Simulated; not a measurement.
# SnF4 (I4/mmm): a band-gap study from PBE to G0W0 at the band limit, part 3 of 3

Wanted: the gap of SnF4 (I4/mmm) by functionals, hybrids and G0W0, carried to the basis limit, with what remains uncertain.

Density functionals, hybrids, G0W0, plane waves, PAW. Known limits of the many-body steps: not at the basis limit; no spin-orbit coupling.

So far. Step 11 (G0W0, 6×6×6 mesh, 417 empty bands, screening to 200 eV): Against the run with 6×6×6 mesh, 147 empty bands, screening to 100 eV, the gap moves by +0.009 eV. Step 12 (G0W0@HSE06, 6×6×6 mesh, 417 empty bands, screening to …): Against the run with 6×6×6 mesh, 417 empty bands, screening to 200 eV on PBE, the gap moves by +1.17 eV, while the start moved by +2.20 eV.

In doubt: masses and optical values from hybrid runs of this build are listed as unsure (steps 12, 14), which bears on the screening that GW takes from such a start.

## (13) G0W0@PBE, 6×6×6 mesh, 417 empty bands, screening to 200 eV, plasmon pole

A plasmon pole stands in for the full frequency dependence of the screening; this run shows what that costs in accuracy.

This step: G0W0 on PBE, plane waves, PAW.

input.yaml

```yaml
crystal:
  lattice:
    - [-2.025, 2.025, 3.965]
    - [2.025, -2.025, 3.965]
    - [2.025, 2.025, -3.965]
  atoms:
    - { symbol: Sn, position: [0.0, 0.0, 0.0] }
    - { symbol: F, position: [0.237, 0.237, 0.0] }
    - { symbol: F, position: [0.763, 0.763, 0.0] }
    - { symbol: F, position: [0.5, 0.0, 0.5] }
    - { symbol: F, position: [0.0, 0.5, 0.5] }
kpoints:
  mp_grid: { grid: [6, 6, 6] }
hamiltonian:
  xc: pbe
scf:
  occupations: { method: fixed }
gw:
  n_empty_bands: 417
  ecut_chi: 200.0
  qp_bands: [v2, c2]
  qp_kpoints: band_edges
  screening: { model: godby_needs }
```

Started as:

```bash
$ dft run input.yaml --threads 3 --pin off --max-ram 64512MiB --backend cuda --events-out ev --progress --plain --runs-dir out --devices 1 --max-vram 24GiB  # rebuilt from the run's record
```

Numbers of over 12 decimals in the logs are rounded to 6 here.

The log of the run:

```text
GPUs: using 1 of 1 available (devices: 1).
[...]
GPU FFT provider: cuFFT
GPU libraries: cuBLAS 13.8.2, cuFFT 12.4.0, cuSOLVER 12.3.4
Crystal: 5 atoms, lattice volume = 65.036 Å³
Basis set: ecut = 420 eV, 1273 PW (Γ)
Bands: 26, of which v1, the nominal top of the filled ones, is band 21 counted from 1 (20 counted from 0)
Symmetry: 16 space group operations
[...]
k-points: 30 of 216
[...]
1    23     14.5579    -9.8347    -4.1064   -15.6424  0.8663    16.2791    16.2591  root
[...]
29    20      2.5484   -32.3274     6.0404   -24.1561  0.7998     0.3919     0.4175  root
    29    21      2.5484   -32.3274     6.0404   -24.1561  0.7998     0.3919     0.4175  root
    29    22      7.4451   -16.8376    -3.1592   -21.7355  0.8475     9.1905     9.1838  root
    29    23     13.2867    -9.1544    -3.6243   -14.2317  0.8786    14.7766    14.7396  root
[key lines of the parts left out:]
SCF converged after 6 iterations
Free energy (F): -9258.211976 eV
Fermi energy:    2.705438 eV
```

Run time: 2.7 min. Hardware: 1 × NVIDIA H100 80GB HBM3 (shared by 3 runs) with 3 threads of AMD EPYC 7R13 (Zen 3), shared host; peak memory 5 GiB.

This step gave:

- bands summed: 438
- plasmon-pole fit frequency: 29.84 eV
- RPA ε∞ on this mesh (eigenvalues): 2.362, 2.362, 2.362
- plane waves in the screening matrix: 429
- G0W0 gap on the mesh: 7.069 eV
- k of the valence top: 0, 0, -0.5
- k of the conduction bottom: 0, 0, 0
- starting gap on the mesh: 3.561 eV
- least direct G0W0 gap on the computed points: 7.314 eV

Against the run with 6×6×6 mesh, 417 empty bands, screening to 200 eV, the gap moves by +0.15 eV.

## (14) G0W0@PBE0, 6×6×6 mesh, 417 empty bands, screening to 200 eV

This step: G0W0 on PBE0, plane waves, PAW.

input.yaml, as its differences from that of step 13:

```diff
@@ -14,3 +14,3 @@
 hamiltonian:
-  xc: pbe
+  xc: pbe0
 scf:
@@ -22,2 +22,2 @@
   qp_kpoints: band_edges
-  screening: { model: godby_needs }
+  screening: { model: contour_deformation }
```

The log of the run:

```text
GPUs: using 1 of 1 available (devices: 1).
[...]
GPU FFT provider: cuFFT
GPU libraries: cuBLAS 13.8.2, cuFFT 12.4.0, cuSOLVER 12.3.4
Crystal: 5 atoms, lattice volume = 65.036 Å³
Basis set: ecut = 420 eV, 1273 PW (Γ)
Bands: 26, of which v1, the nominal top of the filled ones, is band 21 counted from 1 (20 counted from 0)
Symmetry: 16 space group operations
[...]
k-points: 30 of 216
[...]
1    22      7.9700   -13.9320    -3.1269   -18.0251  0.8808     8.9392     8.9363  root
     1    23     15.7044    -8.8962    -3.6407   -13.4523  0.8763    16.6251    16.6199  root
[...]
29    20      0.3909   -32.3453     4.9357   -26.4869  0.8153    -0.5389    -0.5318  root
    29    21      0.3909   -32.3453     4.9357   -26.4869  0.8153    -0.5389    -0.5318  root
    29    22      8.3859   -15.7483    -3.2292   -20.0741  0.8738     9.4864     9.4825  root
    29    23     14.2954    -8.4387    -3.2571   -12.5587  0.8847    15.1624    15.1583  root
[key lines of the parts left out:]
Free energy (F): -9261.418447 eV
Fermi energy:    0.555741 eV
```

It took 3.7 min on 1 × NVIDIA H100 80GB HBM3 (shared by 3 runs) with 3 threads; peak memory 3 GiB; 5.3 min of CPU time.

Numbers from this step:

* bands summed: 438
* RPA ε∞ on this mesh (eigenvalues): 1.997, 1.997, 2.021
* plane waves in the screening matrix: 429
* G0W0 gap on the mesh: 8.321 eV
* k of the valence top: 0, 0, -0.5
* k of the conduction bottom: 0, 0, 0
* starting gap on the mesh: 6.530 eV
* least direct G0W0 gap on the computed points: 8.559 eV

Against the run with 6×6×6 mesh, 417 empty bands, screening to 200 eV on HSE06, the gap moves by +0.24 eV, while the start moved by +0.77 eV.

## (15) The ladder

Times are wall times on 1 × NVIDIA H100 80GB HBM3 (shared by 3 runs) with 3 threads of AMD EPYC 7R13 (Zen 3), shared host, good to a factor of about two. G0W0 rows are gaps on the mesh, lowered by the amount that the mesh misses the start's edges, a rough step that assumes the same correction there.

```
                                   level  gap (eV)  least direct gap (eV)     time
                                     PBE      3.56                   3.80     11 s
                                     LDA      3.33                   3.57     13 s
                                 PBE+SOC      3.56                   3.78    5.7 s
                                  r2SCAN      4.32                   4.56    4.6 s
                                   HSE06      5.76                   6.00     32 s
                                    PBE0      6.53                   6.76     54 s
                                DDH-PBE0      8.51                   8.74     77 s
              G0W0@PBE (147 empty bands)      6.91                      -     24 s
              G0W0@PBE (417 empty bands)      6.92                      -     59 s
            G0W0@HSE06 (417 empty bands)      8.08                      -  1.7 min
G0W0@PBE (417 empty bands, plasmon pole)      7.07                      -  2.7 min
             G0W0@PBE0 (417 empty bands)      8.32                      -  3.7 min
```

## (16) Adding up the best estimate

```
                                                                   term      eV  running total (eV)
                                             G0W0 on the mesh, top rung   6.916               6.916
to the limit, by a line in one over the bands through the two top rungs  +0.006               6.922
                                            spin-orbit change, from PBE  +0.004               6.926
```

Changes that are not added in, each against a run with equal bands and cutoff:

```
                                 change     eV
                            start HSE06  +1.17
plasmon pole in place of full frequency  +0.15
                             start PBE0  +1.40
```

## (17) Summary of results

* PBE gap: 3.56 eV, indirect
* HSE06: 5.76 eV
* PBE0: 6.53 eV
* DDH-PBE0: 8.51 eV
* G0W0, top rung on the mesh: 6.92 eV
* best estimate, G0W0@PBE with spin-orbit change: 6.93 eV
* GW settings of the top rung: 6×6×6 mesh, 417 empty bands, screening to 200 eV
* known limits: one-shot GW, static lattice; one k mesh, untested

The best estimate for G0W0@PBE is 6.93 eV, indirect by PBE+SOC, against 3.56 eV at the start (both with spin-orbit coupling). The limit rests on the two highest rungs, unchecked by another pair. Of the changes left open the largest, +1.40 eV, comes from starting at PBE0. Among the functionals PBE0 comes nearest: −0.39 eV from the estimate. That ranking leans on the start chosen for G0W0. The RPA ε∞ on the GW mesh averages 2.4 against 2.4 from perturbation theory, which takes a denser mesh of its own and holds the xc response as well. All runs took 13 min, 71 % of it in G0W0.

[Paths, hosts, dates, memory and timing lines, banners, echoed tables and standing remarks are left out of the program output.]

[Logs are printed without paths, hosts, clocks, repeated set-up lines and the standing remarks that a program may print on its own settings, such as how far it seeks lower states.]

[Runs of the session that timed out or met a known fault of the program may be left out.]

[Cells called generated may have been cut or substituted from an entry of the Crystallography Open Database or the Materials Project.]

[Hosts, paths, dates, database ids (printed as entryN), source tags and the programs' standing remarks are cut or masked in the printed files.]
